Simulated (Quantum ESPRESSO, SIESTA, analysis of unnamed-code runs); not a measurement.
## As_i (4-fold void) in AlAs (F-43m): levels and formation energies (SIESTA)

Question: at which Fermi levels does As_i (4-fold void) in AlAs (F-43m) change its charge? Model: a cell of 54 host atoms with 1 As put in.

Method: SIESTA numerical-orbital DFT, PBEsol, DZP basis, PseudoDojo 0.4.1 potentials converted to PSML; charged supercells in a uniform background, point-charge correction with alignment at far sites, in SIESTA 5.4.2.

**1. Starting point**

The cell holds 55 atoms: 27 Al and 28 As. Cell: a = 12.091 Å, b = 12.091 Å, c = 12.091 Å, α = 59.9°, β = 59.9°, γ = 59.9°. It derives from AlAs (space group F-43m). Nearest the centre at fractional (0.917, 0.250, 0.250): As55 at 0.00 Å, Al3 at 2.47 Å, Al7 at 2.47 Å, Al45 at 2.47 Å, Al9 at 2.47 Å, As8 at 2.85 Å, As4 at 2.85 Å, As46 at 2.85 Å.

Coordinates:

```xyz
55
Lattice="0.0079 8.5500 8.5500 8.5500 0.0079 8.5500 8.5500 8.5500 0.0079" Properties=species:S:1:pos:R:3 pbc="T T T"
Al    0.0004    0.0004    0.0004
As    1.4252    1.4252    1.4252
Al    2.8504    2.8504    0.0030
As    4.2752    4.2752    1.4278
Al    5.7004    5.7004    0.0056
As    7.1252    7.1252    1.4305
Al    2.8504    0.0030    2.8504
As    4.2752    1.4278    4.2752
Al    5.7004    2.8530    2.8530
As    7.1252    4.2778    4.2778
Al    8.5503    5.7030    2.8556
As    9.9752    7.1278    4.2805
Al    5.7004    0.0056    5.7004
As    7.1252    1.4305    7.1252
Al    8.5503    2.8556    5.7030
As    9.9752    4.2805    7.1278
Al   11.4003    5.7056    5.7056
As   12.8252    7.1304    7.1304
Al    0.0030    2.8504    2.8504
As    1.4278    4.2752    4.2752
Al    2.8530    5.7004    2.8530
As    4.2778    7.1252    4.2778
Al    5.7030    8.5503    2.8556
As    7.1278    9.9752    4.2805
Al    2.8530    2.8530    5.7004
As    4.2778    4.2778    7.1252
Al    5.7030    5.7030    5.7030
As    7.1278    7.1278    7.1278
Al    8.5530    8.5530    5.7056
As    9.9778    9.9778    7.1304
Al    5.7030    2.8556    8.5503
As    7.1278    4.2805    9.9752
Al    8.5530    5.7056    8.5530
As    9.9778    7.1304    9.9778
Al   11.4029    8.5556    8.5556
As   12.8278    9.9804    9.9804
Al    0.0056    5.7004    5.7004
As    1.4305    7.1252    7.1252
Al    2.8556    8.5503    5.7030
As    4.2805    9.9752    7.1278
Al    5.7056   11.4003    5.7056
As    7.1304   12.8252    7.1304
Al    2.8556    5.7030    8.5503
As    4.2805    7.1278    9.9752
Al    5.7056    8.5530    8.5530
As    7.1304    9.9778    9.9778
Al    8.5556   11.4029    8.5556
As    9.9804   12.8278    9.9804
Al    5.7056    5.7056   11.4003
As    7.1304    7.1304   12.8252
Al    8.5556    8.5556   11.4029
As    9.9804    9.9804   12.8278
Al   11.4056   11.4056   11.4056
As   12.8304   12.8304   12.8304
As    4.2822    9.9769    9.9769
```

The host's dielectric constants go in as inputs: 10.53 for the electrons alone, 12.59 with the ions, from a response run on this crystal (DFPT, PBEsol, Quantum ESPRESSO) at that run's own cell.

The cell's shortest repeat is 12.1 Å.

The primitive cell was relaxed at this level beforehand, to 46.23 Å³.

The defect-free supercell was relaxed beforehand, from displaced atoms: they ended at most 0.01 Å from the sites they started about, so the symmetric structure holds.

**2. Band edges**

Levels are counted from the valence top, which comes from the unit cell, dense mesh; the energy of the host comes from the defect-free supercell at the defects' own k-points, so that the host's part of the sampling error cancels.

The input, host.fdf:

```
SystemName                      AlAs
SystemLabel                     host
NumberOfSpecies                 2
NumberOfAtoms                   2
%block ChemicalSpeciesLabel
  1   13 Al
  2   33 As
%endblock ChemicalSpeciesLabel
LatticeConstant                 1.0 Ang
%block LatticeVectors
     0.002620000     2.849984000     2.849984000
     2.849984000     0.002620000     2.849984000
     2.849984000     2.849984000     0.002620000
%endblock LatticeVectors
AtomicCoordinatesFormat         Fractional
%block AtomicCoordinatesAndAtomicSpecies
     0.000068741     0.000068741     0.000068741  1
     0.249926875     0.249926875     0.249926875  2
%endblock AtomicCoordinatesAndAtomicSpecies
%block kgrid.MonkhorstPack
   10   0   0  0.00
    0  10   0  0.00
    0   0  10  0.00
%endblock kgrid.MonkhorstPack
XC.Functional                   GGA
XC.Authors                      PBEsol
PAO.BasisSize                   DZP
PAO.EnergyShift                 0.005 Ry
Mesh.Cutoff                     300 Ry
OccupationFunction              FD
ElectronicTemperature           0.01 eV
MaxSCFIterations                150
SCF.MustConverge                true
SCF.Mixer.Method                Pulay
SCF.Mixer.Weight                0.2
SCF.Mixer.History               10
SCF.DM.Tolerance                1.0e-4
SCF.H.Tolerance                 1.0e-3 eV
WriteForces                     true
Charge.Mulliken                 end
```

Started as:

```bash
$ OMP_NUM_THREADS=1 siesta host.fdf > host.out
```

Log:

```text
Version         : 5.4.2

                           ***********************
                           *  WELCOME TO SIESTA  *
                           ***********************

[...]
reinit: Reading from file host.fdf

reinit: -----------------------------------------------------------------------
reinit: System Name: AlAs
reinit: -----------------------------------------------------------------------
reinit: System Label: host
reinit: -----------------------------------------------------------------------

initatom: Reading input for the pseudopotentials and atomic orbitals ----------
Species number:   1 Atomic number:   13 Label: Al
Species number:   2 Atomic number:   33 Label: As

[... pseudopotential checks and orbital generation ...]

prinput: Basis input

PAO.BasisType split

%block ChemicalSpeciesLabel
    1   13 Al                      # Species index, atomic number, species label
    2   33 As                      # Species index, atomic number, species label
%endblock ChemicalSpeciesLabel

%block PAO.Basis                 # Define Basis set
# WARNING: This information might be incomplete!
[...]
(Free)E + p*V (eV/cell)    -2945.8793
Target enthalpy (eV/cell)    -2945.8670
[...]
siesta: Final energy (eV):
siesta:  Band Struct. =    -477.781106
siesta:       Kinetic =    2094.732736
siesta:       Hartree =    1025.460157
siesta:         Exch. =    -629.533925
siesta:         Corr. =     -39.760155
siesta:   Exch.-corr. =    -669.294080
siesta:  Ion-electron =   -4159.135716
siesta:       Ion-ion =   -1237.630123
siesta:         Total =   -2945.867026
siesta:         Fermi =      -4.866409
[...]
siesta: Stress tensor (static) (eV/Ang**3):
siesta:     0.000267   -0.000277   -0.000277
siesta:    -0.000277    0.000267   -0.000277
siesta:    -0.000277   -0.000277    0.000267
[...]
siesta: Cell volume =         46.233628 Ang**3
[...]
siesta: Pressure (static):
siesta:                Solid            Molecule  Units
siesta:          -0.00000290         -0.00000292  Ry/Bohr**3
siesta:          -0.00026654         -0.00026794  eV/Ang**3
siesta:          -0.42704974         -0.42929517  kBar
[...]
mulliken: Qtot =       18.000

Mulliken Atomic Populations:
Atom #   charge [q] valence [e]  Species
     1    -0.460703    3.460703  Al
     2     0.460703   14.539297  As
 Total     0.000000

Job completed
```

Wall time 16 s (1 MPI rank of Arm Neoverse V2, shared host); peak memory 0.21 GiB.

The gap at this level is 1.52 eV.

Test of the sampling: at one point at (¼, ¼, ¼) the host's energy lies 98 meV an atom above its value on the primitive cell's dense mesh, too far, so all defect runs take a 2×2×2 mesh.

[end of part 1 of 3]

[Logs are printed without paths, hosts, clocks, repeated set-up lines and the standing remarks that a program may print on its own settings, such as how far it seeks lower states.]

[Hosts, paths, dates, database ids (printed as entryN), source tags and the programs' standing remarks are cut or masked in the printed files.]

[For some hosts the program warned that the k-mesh of the response run may be too coarse for force constants and the static dielectric constant; such warnings are not shown here.]

[Charge tables in the logs are Mulliken or Hirshfeld populations, whose sizes and signs can differ; where basis functions stand at a vacancy, SIESTA counts their charge against the missing atom's valence.]

[In relaxation paths of CP2K, step 0 can be the structure after the first move, since the trajectory file begins there, and the last row can be the final structure solved once more.]

[This study's Quantum ESPRESSO runs used version 7.5.]
